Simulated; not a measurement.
# ZnO (P6_3mc): Tl_Zn, q = +1

How does the lattice of ZnO (P6_3mc) respond to Tl_Zn at charge +1, and which states lie at the filling edge? The model is a cell of 72 host atoms with 1 Zn taken out and 1 Tl put in.

Method: plane-wave PAW DFT, r2SCAN; relaxation and single points of a defect supercell at fixed charge in a uniform background.

**1. The starting structure**

The cell holds 72 atoms: 35 Zn, 36 O and 1 Tl. Its edges and angles: a = 9.705 Å, b = 9.705 Å, c = 10.424 Å, α = 90.0°, β = 90.0°, γ = 120.0°. It derives from ZnO (space group P6_3mc). Nearest the centre at fractional (0.444, 0.556, 0.500): Tl38 at 0.00 Å, O11 at 1.97 Å, O43 at 1.97 Å, O35 at 1.97 Å, O40 at 1.98 Å, Zn9 at 3.21 Å, Zn41 at 3.21 Å, Zn13 at 3.21 Å. The cell carries charge +1.

Structure file:

```xyz
72
Lattice="9.7047 0.0000 0.0000 -4.8523 8.4045 0.0000 0.0000 0.0000 10.4244" Properties=species:S:1:pos:R:3 pbc="T T T"
Zn    1.6174    0.9338    2.6083
Zn    0.0000    1.8677    0.0022
O     1.6174    0.9338    4.5862
O     0.0000    1.8677    1.9801
Zn    1.6174    0.9338    7.8205
Zn    0.0000    1.8677    5.2144
O     1.6174    0.9338    9.7984
O     0.0000    1.8677    7.1923
Zn    0.0000    3.7353    2.6083
Zn   -1.6174    4.6692    0.0022
O     0.0000    3.7353    4.5862
O    -1.6174    4.6692    1.9801
Zn    0.0000    3.7353    7.8205
Zn   -1.6174    4.6692    5.2144
O     0.0000    3.7353    9.7984
O    -1.6174    4.6692    7.1923
Zn   -1.6174    6.5368    2.6083
Zn   -3.2349    7.4707    0.0022
O    -1.6174    6.5368    4.5862
O    -3.2349    7.4707    1.9801
Zn   -1.6174    6.5368    7.8205
Zn   -3.2349    7.4707    5.2144
O    -1.6174    6.5368    9.7984
O    -3.2349    7.4707    7.1923
Zn    4.8523    0.9338    2.6083
Zn    3.2349    1.8677    0.0022
O     4.8523    0.9338    4.5862
O     3.2349    1.8677    1.9801
Zn    4.8523    0.9338    7.8205
Zn    3.2349    1.8677    5.2144
O     4.8523    0.9338    9.7984
O     3.2349    1.8677    7.1923
Zn    3.2349    3.7353    2.6083
Zn    1.6174    4.6692    0.0022
O     3.2349    3.7353    4.5862
O     1.6174    4.6692    1.9801
Zn    3.2349    3.7353    7.8205
Tl    1.6174    4.6692    5.2144
O     3.2349    3.7353    9.7984
O     1.6174    4.6692    7.1923
Zn    1.6174    6.5368    2.6083
Zn    0.0000    7.4707    0.0022
O     1.6174    6.5368    4.5862
O     0.0000    7.4707    1.9801
Zn    1.6174    6.5368    7.8205
Zn    0.0000    7.4707    5.2144
O     1.6174    6.5368    9.7984
O     0.0000    7.4707    7.1923
Zn    8.0872    0.9338    2.6083
Zn    6.4698    1.8677    0.0022
O     8.0872    0.9338    4.5862
O     6.4698    1.8677    1.9801
Zn    8.0872    0.9338    7.8205
Zn    6.4698    1.8677    5.2144
O     8.0872    0.9338    9.7984
O     6.4698    1.8677    7.1923
Zn    6.4698    3.7353    2.6083
Zn    4.8523    4.6692    0.0022
O     6.4698    3.7353    4.5862
O     4.8523    4.6692    1.9801
Zn    6.4698    3.7353    7.8205
Zn    4.8523    4.6692    5.2144
O     6.4698    3.7353    9.7984
O     4.8523    4.6692    7.1923
Zn    4.8523    6.5368    2.6083
Zn    3.2349    7.4707    0.0022
O     4.8523    6.5368    4.5862
O     3.2349    7.4707    1.9801
Zn    4.8523    6.5368    7.8205
Zn    3.2349    7.4707    5.2144
O     4.8523    6.5368    9.7984
O     3.2349    7.4707    7.1923
```

The host's dielectric constants go in as inputs: (5.30, 5.30, 5.34) for the electrons alone, (10.07, 10.07, 10.93) with the ions, from a response run on this crystal (DFPT, PBEsol) at that run's own cell.

The cell's shortest repeat is 9.7 Å.

**2. Relaxation, r2SCAN**

Each atom starts 0.05 Å or so off its site in a random direction: a symmetric start keeps its symmetry, and would miss off-centre moves and Jahn–Teller distortions. Forces are taken at one point at (¼, ¼, ¼). The cell holds 1 electron fewer than the neutral one, with a uniform background that keeps it neutral on the whole.

Contents of qp1.relax/input.yaml:

```yaml
crystal:
  lattice:
    - [3.23489549, 0.0, 0.0]
    - [-1.61744775, 2.80150168, 0.0]
    - [0.0, 0.0, 5.2122085]
  atoms:
    - { symbol: Zn, position: [0.66666667, 0.33333333, 0.50041752] }
    - { symbol: Zn, position: [0.33333333, 0.66666667, 0.00041752] }
    - { symbol: O, position: [0.66666667, 0.33333333, 0.87989248] }
    - { symbol: O, position: [0.33333333, 0.66666667, 0.37989248] }
  supercell: [3, 3, 2]
  defects: [{ substitution: { at: 37, symbol: Tl } }]
total_charge: 1
basis:
  ecutwfc: 500
  xc_grid: 2
hamiltonian:
  xc: r2scan
  pseudopotentials: { kind: paw, paw: { folder: soft_1 } }
kpoints:
  mp_grid: { grid: [1, 1, 1], shift: [0.25, 0.25, 0.25] }
scf:
  occupations: { method: fixed }
  max_iter: 60
output:
  forces: true
  charged_corrections: { epsilon: [5.3, 5.3, 5.34], static_epsilon: [10.07, 10.07, 10.93] }
relax:
  f_tol: 0.02
  max_steps: 80
  random_displacement: { amplitude: 0.05, seed: 5959 }
checkpoint:
  write: "../qp1.relax.run"
  compress: false
  write_wavefunctions: true
  write_every: 100000
```

Run with:

```
$ dft run input.yaml --threads 4 --pin off --max-ram 15073MiB --backend cpu --events-out ev --progress --plain --runs-dir out
```

Numbers of over 12 decimals in the logs are rounded to 6 here.

Output:

```text
[... repeated set-up lines and file paths are left out, and long positions are rounded to six places ...]
Engine: dft, aarch64-unknown-linux-gnu
Pseudopotentials: kind: paw
Pseudopotential: Zn, paw, valence charge 12, recommended cutoff 500 eV (meta_gga), soft_1/Zn.paw
Pseudopotential: O, paw, valence charge 6, recommended cutoff 500 eV (meta_gga), soft_1/O.paw
Pseudopotential: Tl, paw, valence charge 13, recommended cutoff 500 eV (meta_gga), soft_1/Tl.paw
Functional definition: r2SCAN
  parameter k0 = 0.174
  parameter k1 = 0.065
  parameter a1 = 4.9479
  exchange = r2scan_x(k0 = k0, k1 = k1, a1 = a1)
  correlation = r2scan_c
Crystal: 72 atoms, lattice volume = 850.248 Å³
Basis set: ecut = 500 eV, 21561 PW (Γ), exchange–correlation on 144×144×160 points (8 copies of the dense FFT grid, shifted against one another)
Bands: 396, of which v1, the nominal top of the filled ones, is band 324 counted from 1 (323 counted from 0)
Symmetry: 1 space group operations
k-points: 1
Non-local potential: Zn, projectors of the file, l = 0: 2, l = 1: 2, l = 2: 3, l = 3: 1
Non-local potential: O, projectors of the file, l = 0: 2, l = 1: 2, l = 2: 1
Non-local potential: Tl, projectors of the file, l = 0: 2, l = 1: 2, l = 2: 2, l = 3: 1
PAW form: soft (Blöchl's): semilocal exchange-correlation on the pseudo side does not see the compensation charge
PAW frozen core: Zn, regenerated for the run's functional (the file was generated under x = pbe(κ = 0.804, μ = 0.219515), c = pbe(β = 0.066725))
PAW frozen core: O, regenerated for the run's functional (the file was generated under x = pbe(κ = 0.804, μ = 0.219515), c = pbe(β = 0.066725))
PAW frozen core: Tl, regenerated for the run's functional (the file was generated under x = pbe(κ = 0.804, μ = 0.219515), c = pbe(β = 0.066725))
PAW one-centre angular grid: Zn, 590 points (default); XC on 160 Gauss nodes
PAW one-centre angular grid: O, 302 points (default); XC on 160 Gauss nodes
PAW one-centre angular grid: Tl, 590 points (default); XC on 160 Gauss nodes
Initial density: superposition of atomic densities (chi_scale 0.1, normalization cell, long waves kept (reshape's long-wave potential 0.14 eV rms))
Initial wavefunctions: pseudopotential atomic-orbital guess
Functional: x = r2scan, c = r2scan; τ floored in thin density (d = 2e-4 eV/Å³)
SCF iter   1: F=—  HF=-148376.374935 eV  |F-HF|=—  |Δ(HF+E_count)|=         —  Δρ=1.29e-1  dr2=7.45e1  dr2_τ=1.66e0  ethr=3.10e-3  ⟨swp⟩=4.0  Hψ=1443  notcnv=0  defer=69
preconditioner: auto → Resta (q_TF=auto, 2.608 Å⁻¹)  ε∞=5.7  [insulator: Δε(μ)=2.885 eV  Ē_g=14.988 eV  n_scr=242 (ndim 8)  ℏωp=32.4 eV  f_vac=0.000  ε∞_Penn≈5.7]
SCF iter   2: F=—  HF=-148356.791130 eV  |F-HF|=—  |Δ(HF+E_count)|=    1.96e1  Δρ=3.13e-2  dr2=7.07e0  dr2_τ=3.25e-1  ethr=3.10e-3  ⟨swp⟩=3.0  Hψ=726  notcnv=0  defer=70
SCF iter   3: F=—  HF=-148355.787285 eV  |F-HF|=—  |Δ(HF+E_count)|=    1.00e0  Δρ=2.16e-2  dr2=3.22e0  dr2_τ=7.02e-2  ethr=1.09e-3  ⟨swp⟩=2.0  Hψ=716  notcnv=0  defer=70
SCF iter   4: F=—  HF=-148355.787519 eV  |F-HF|=—  |Δ(HF+E_count)|=   2.34e-4  Δρ=8.62e-3  dr2=2.93e-1  dr2_τ=1.17e-2  ethr=4.98e-4  ⟨swp⟩=2.0  Hψ=618  notcnv=0  defer=70
SCF iter   5: F=—  HF=-148356.018637 eV  |F-HF|=—  |Δ(HF+E_count)|=   2.31e-1  Δρ=3.30e-3  dr2=8.75e-2  dr2_τ=4.31e-3  ethr=4.53e-5  ⟨swp⟩=2.0  Hψ=716  notcnv=0  defer=70
SCF iter   6: F=—  HF=-148355.995157 eV  |F-HF|=—  |Δ(HF+E_count)|=   2.35e-2  Δρ=1.42e-3  dr2=8.73e-3  dr2_τ=1.71e-4  ethr=1.35e-5  ⟨swp⟩=2.0  Hψ=652  notcnv=0  defer=70
SCF iter   7: F=—  HF=-148355.998436 eV  |F-HF|=—  |Δ(HF+E_count)|=   3.28e-3  Δρ=3.04e-4  dr2=5.51e-4  dr2_τ=3.07e-5  ethr=1.35e-6  ⟨swp⟩=2.0  Hψ=653  notcnv=0  defer=70
SCF iter   8: F=—  HF=-148355.998670 eV  |F-HF|=—  |Δ(HF+E_count)|=   2.34e-4  Δρ=2.70e-4  dr2=3.22e-4  dr2_τ=1.01e-5  ethr=8.50e-8  ⟨swp⟩=2.0  Hψ=652  notcnv=0  defer=70
SCF iter   9: F=—  HF=-148355.998481 eV  |F-HF|=—  |Δ(HF+E_count)|=   1.88e-4  Δρ=4.57e-5  dr2=1.45e-5  dr2_τ=5.21e-7  ethr=4.97e-8  ⟨swp⟩=2.0  Hψ=611  notcnv=0  defer=70
SCF iter  10: F=-148355.998483 eV  HF=-148355.998486 eV  |F-HF|=3.25e-6  |Δ(HF+E_count)|=   4.35e-6  Δρ=2.57e-5  dr2=4.21e-6  dr2_τ=4.84e-7  ethr=1.54e-9  ⟨swp⟩=4.0  Hψ=1330  notcnv=0
SCF 1 converged in 10 iterations: F = -148355.998483 eV  dr2 = 4.21e-6
  greatest PAW one-centre occupation: 0.987 electrons in one spin orbital (limit 2), on the Zn atom at site 65 (counted from 0), in its partial waves of l = 2
relax step   1: F+E_penalty+E_count = -148355.99848258 eV  Δ(F+E_penalty+E_count) = +0.000e0 eV  max|allowed force component| = 4.025e0 eV/Å  Δτ_max = 0.0000 Å  (10 SCF iters, dr2 threshold 1.00e-5 eV, accepted)
[... the SCF cycles and remarks between the steps are left out from here to the last step ...]
relax step   2: F+E_penalty+E_count = -148357.97186136 eV  Δ(F+E_penalty+E_count) = -1.973e0 eV  max|allowed force component| = 7.945e-1 eV/Å  Δτ_max = 0.1403 Å  (7 SCF iters, dr2 threshold 1.00e-4 eV, accepted)
relax step   3: F+E_penalty+E_count = -148358.53893969 eV  Δ(F+E_penalty+E_count) = -5.671e-1 eV  max|allowed force component| = 1.037e-1 eV/Å  Δτ_max = 0.0625 Å  (7 SCF iters, dr2 threshold 3.95e-5 eV, accepted)
relax step   4: F+E_penalty+E_count = -148358.54768307 eV  Δ(F+E_penalty+E_count) = -8.743e-3 eV  max|allowed force component| = 5.178e-2 eV/Å  Δτ_max = 0.0189 Å  (7 SCF iters, dr2 threshold 6.73e-7 eV, accepted)
relax step   5: F+E_penalty+E_count = -148358.54759361 eV  Δ(F+E_penalty+E_count) = +8.947e-5 eV  max|allowed force component| = 3.963e-2 eV/Å  Δτ_max = 0.0145 Å  (7 SCF iters, rejected (line search))
relax step   6: F+E_penalty+E_count = -148358.54768314 eV  Δ(F+E_penalty+E_count) = -6.144e-8 eV  max|allowed force component| = 5.177e-2 eV/Å  Δτ_max = 0.0000 Å  (7 SCF iters, accepted)
relax step   7: F+E_penalty+E_count = -148358.54759882 eV  Δ(F+E_penalty+E_count) = +8.431e-5 eV  max|allowed force component| = 3.985e-2 eV/Å  Δτ_max = 0.0142 Å  (6 SCF iters, dr2 threshold 6.68e-7 eV, rejected (line search))
relax step   8: F+E_penalty+E_count = -148358.54822189 eV  Δ(F+E_penalty+E_count) = -5.388e-4 eV  max|allowed force component| = 2.100e-2 eV/Å  Δτ_max = 0.0071 Å  (7 SCF iters, accepted)
SCF iter   1: F=—  HF=-148358.547320 eV  |F-HF|=—  |Δ(HF+E_count)|=         —  Δρ=3.02e-4  dr2=4.21e-4  dr2_τ=1.74e-3  ethr=5.20e-7  ⟨swp⟩=4.0  Hψ=895  notcnv=0  defer=70
SCF iter   2: F=—  HF=-148358.547736 eV  |F-HF|=—  |Δ(HF+E_count)|=   4.16e-4  Δρ=1.59e-4  dr2=9.32e-5  dr2_τ=3.52e-6  ethr=6.49e-8  ⟨swp⟩=2.0  Hψ=742  notcnv=0  defer=70
SCF iter   3: F=—  HF=-148358.548432 eV  |F-HF|=—  |Δ(HF+E_count)|=   6.96e-4  Δρ=5.74e-5  dr2=2.16e-5  dr2_τ=2.78e-6  ethr=1.44e-8  ⟨swp⟩=2.0  Hψ=655  notcnv=0  defer=65
SCF iter   4: F=—  HF=-148358.548429 eV  |F-HF|=—  |Δ(HF+E_count)|=   2.55e-6  Δρ=1.40e-5  dr2=1.76e-6  dr2_τ=1.47e-7  ethr=3.33e-9  ⟨swp⟩=2.0  Hψ=655  notcnv=0  defer=65
SCF iter   5: F=—  HF=-148358.548430 eV  |F-HF|=—  |Δ(HF+E_count)|=   3.06e-7  Δρ=5.68e-6  dr2=3.82e-7  dr2_τ=1.64e-8  ethr=2.71e-10  ⟨swp⟩=2.0  Hψ=655  notcnv=0  defer=65
SCF iter   6: F=—  HF=-148358.548430 eV  |F-HF|=—  |Δ(HF+E_count)|=   1.36e-8  Δρ=3.68e-6  dr2=1.31e-7  dr2_τ=8.42e-9  ethr=1.54e-11  ⟨swp⟩=4.0  Hψ=1335  notcnv=0
SCF iter   7: F=-148358.548430 eV  HF=-148358.548430 eV  |F-HF|=3.43e-9  |Δ(HF+E_count)|=   2.81e-8  Δρ=1.01e-6  dr2=6.58e-9  dr2_τ=1.99e-10  ethr=1.54e-11  ⟨swp⟩=4.0  Hψ=1330  notcnv=0
SCF 9 converged in 7 iterations: F = -148358.548430 eV  dr2 = 6.58e-9
relax step   9: F+E_penalty+E_count = -148358.54842958 eV  Δ(F+E_penalty+E_count) = -2.077e-4 eV  max|allowed force component| = 2.174e-3 eV/Å  Δτ_max = 0.0030 Å  (7 SCF iters, accepted)
NSCF: frozen V_eff on 1 k-points
the band table was solved once a step of the walk had ended and its energy, with any forces and stress, was formed, with the checks that follow a solve (1557 applications of the Hamiltonian). They found nothing against the state; [...]
iter 1 solved again at ethr=1.02e-12 eV; its pass at ethr=3.10e-3 eV (dr2=6.64e-9 eV) is discarded
SCF iter   1: F=—  HF=-148358.548430 eV  |F-HF|=—  |Δ(HF+E_count)|=         —  Δρ=1.01e-6  dr2=6.57e-9  dr2_τ=2.00e-10  ethr=1.02e-12  ⟨swp⟩=2.0  Hψ=1422  notcnv=0
SCF iter   2: F=-148358.548430 eV  HF=-148358.548430 eV  |F-HF|=6.11e-10  |Δ(HF+E_count)|=  1.46e-10  Δρ=4.84e-7  dr2=2.41e-9  dr2_τ=6.84e-11  ethr=1.01e-12  ⟨swp⟩=3.0  Hψ=998  notcnv=0
SCF 10 converged in 2 iterations: F = -148358.548430 eV  dr2 = 2.41e-9
NSCF: frozen V_eff on 1 k-points
the band table was solved once a step of the walk had ended and its energy, with any forces and stress, was formed, with the checks that follow a solve (1112 applications of the Hamiltonian). They found nothing against the state; [...]
SCF converged after 2 iterations
Free energy (F): -148358.548430 eV
Harris-Foulkes:  -148358.548430 eV  (|F-HF|=6.11e-10)
Internal energy: -148358.548430 eV  (E = F + TS)
E sigma→0 (E₀):  -148358.548430 eV
Fermi energy:    6.948989 eV
--- Per-component energies (eV) ---
  E_band       = 937.051179
  E_kinetic    = 11458.706777
  E_local      = -78775.819479  (includes V_loc(G=0)·N_el)
  E_nonlocal   = 31295.562848
  E_hartree    = 29731.282409
  E_xc         = -5137.718033
  E_vxc        = -5553.396066  (∫ρ·V_xc dr)
  E_paw        = -83305.366217  (= ΣΔE_a)
  E_vpaw       = -17279.348126  (= ΣTr[D̂ρ^β])
  E_aug_tail   = 0.011552  (compensation charges beyond the density's cutoff)
  E_vtau       = 328.768866  (kinetic-family band-sum trace: ∫τ·v_τ [+ j·A + Jᵃ·Aᵃ] dr)
  E_ewald      = -53618.706369
  E_core_change = -6.501917  (= ΣΔE_core)
  E_smearing   = -0.000000  (= −TS)
  E_closure    = 0.000000  (closes the sum)
  E_deformation_potential = 14.391023  (in the stress; not in F)
  Σ components = -148358.548430   (vs F -148358.548430, Δ=0.00e0)
--- Forces (eV/Å), atoms counted from 1 ---
  atom   1  Zn    -0.00003822    -0.00114743    -0.00107196
  atom   2  Zn     0.00047921     0.00061530    -0.00038754
  [... 6 atoms left out ...]
  atom   9  Zn    -0.00039981    -0.00104638    -0.00152560
  [... 1 atom left out ...]
  atom  11  O      0.00124577     0.00017005     0.00200741
  [... 1 atom left out ...]
  atom  13  Zn    -0.00170813    -0.00114599     0.00162018
  [... 19 atoms left out ...]
  atom  33  Zn     0.00024217    -0.00047646    -0.00097699
  [... 1 atom left out ...]
  atom  35  O      0.00049083    -0.00208123     0.00169649
  [... 2 atoms left out ...]
  atom  38  Tl    -0.00051554     0.00067638     0.00178216
  [... 1 atom left out ...]
  atom  40  O      0.00049643     0.00001003    -0.00145568
  atom  41  Zn     0.00048394     0.00039675    -0.00113908
  [... 1 atom left out ...]
  atom  43  O     -0.00158920     0.00019535     0.00217645
  [... 1 atom left out ...]
  atom  45  Zn    -0.00039142     0.00076447     0.00184494
  [... 27 atoms left out ...]
  max |Σ_I F_I| component: 2.98e-2 eV/Å
--- Charged-cell corrections in eV (Makov–Payne, q = +1.000 e, ε = [10.070, 10.070, 10.930]) ---
  F (periodic)     = -148358.548430  (uncorrected; the corrections below are reported, never added to it)
  E_corr1          = +0.209311  (monopole, q²α_M/2ε̄L, of the cell on which ε is isotropic)
  F Makov-Payne    = -148358.339118  (F + E_corr1; no measured alignment; for a localised charge, not one spread in a band: unchecked)
  no potential alignment in this run, which stands beside a crystal: run the host's input off dft write-host-input, and read the two finished runs by dft place-levels (neither reads a slab, a wire or a sheet, whose cell leaves a vacuum)
--- Band table (eV) ---
  k-point 0: bands = ["-12.0933", "-11.9749", "-11.9145", "-11.8774", [... 388 left out ...] "17.8244", "17.9858", "18.0186", "18.0561"]
--- Relaxed structure (9 steps of the walk, 7 accepted, 0 SCFs on fresh bases) ---
  F+E_penalty+E_count = -148358.54842958 eV   max|allowed force component| = 2.174e-3 eV/Å
  atoms:
    - { symbol: Zn, position: [0.221626, 0.110074, 0.250018] }
    - { symbol: Zn, position: [0.109103, 0.219400, -9.19512348407231e-5] }
    [... 6 atoms left out ...]
    - { symbol: Zn, position: [0.216194, 0.441275, 0.241293] }
    [... 1 atom left out ...]
    - { symbol: O, position: [0.201684, 0.434059, 0.434022] }
    [... 1 atom left out ...]
    - { symbol: Zn, position: [0.215011, 0.440578, 0.758172] }
    [... 19 atoms left out ...]
    - { symbol: Zn, position: [0.557955, 0.441583, 0.241618] }
    [... 1 atom left out ...]
    - { symbol: O, position: [0.563898, 0.435615, 0.434249] }
    [... 2 atoms left out ...]
    - { symbol: Tl, position: [0.443018, 0.556420, 0.498892] }
    [... 1 atom left out ...]
    - { symbol: O, position: [0.444174, 0.555434, 0.706379] }
    - { symbol: Zn, position: [0.558277, 0.783327, 0.241307] }
    [... 1 atom left out ...]
    - { symbol: O, position: [0.565433, 0.797769, 0.434044] }
    [... 1 atom left out ...]
    - { symbol: Zn, position: [0.559027, 0.784586, 0.758166] }
    [... 27 atoms left out ...]
```

The job ended after 4.6 min (4 threads of Arm Neoverse V2, shared host; peak memory 2.9 GiB).

The steps of the relaxation:

```csv
step,energy less that of the first step (eV),largest force component (eV/Å)
1,0.0000,4.0255
2,-1.9734,0.7945
3,-2.5405,0.1037
4,-2.5492,0.0518
5,-2.5491,0.0396
6,-2.5492,0.0518
7,-2.5491,0.0398
8,-2.5497,0.0210
9,-2.5499,0.0022
```

Relaxation steps 5, 7 were tried and not accepted.

The atoms that moved most (Å, from the sites as typed, ahead of the random displacement, the mean shift of all atoms taken out):

```csv
atom,dx,dy,dz,length
O11,-0.144,-0.087,-0.063,0.180
O43,0.003,0.168,-0.063,0.180
O40,0.002,-0.001,0.170,0.170
O35,0.128,-0.074,-0.061,0.160
Zn9,-0.039,-0.027,-0.094,0.105
Zn41,0.004,0.047,-0.094,0.105
Zn33,0.042,-0.024,-0.091,0.103
Zn37,0.055,-0.031,0.079,0.101
```

The largest force component ends at 0.0022 eV/Å, within the tolerance of 0.02 eV/Å. The energy fell by 2.55 eV, counted from the randomly displaced start.

Neighbours of Tl38 at the end:

```csv
atom,distance (Å)
O11,2.138
O43,2.138
O35,2.140
O40,2.163
O36,3.150
Zn9,3.293
Zn41,3.294
Zn14,3.294
Zn46,3.294
Zn33,3.305
Zn6,3.305
Zn70,3.306
Zn30,3.307
Zn62,3.308
Zn13,3.313
Zn45,3.314
```

[end of part 1 of 2]

[Logs are printed without paths, hosts, clocks, repeated set-up lines and the standing remarks that a program may print on its own settings, such as how far it seeks lower states.]

[Hosts, paths, dates, database ids (printed as entryN), source tags and the programs' standing remarks are cut or masked in the printed files.]

[A defect's name tells the site on which it was built; relaxed atoms can leave that site.]

[For some hosts the program warned that the k-mesh of the response run may be too coarse for force constants and the static dielectric constant; such warnings are not shown here.]
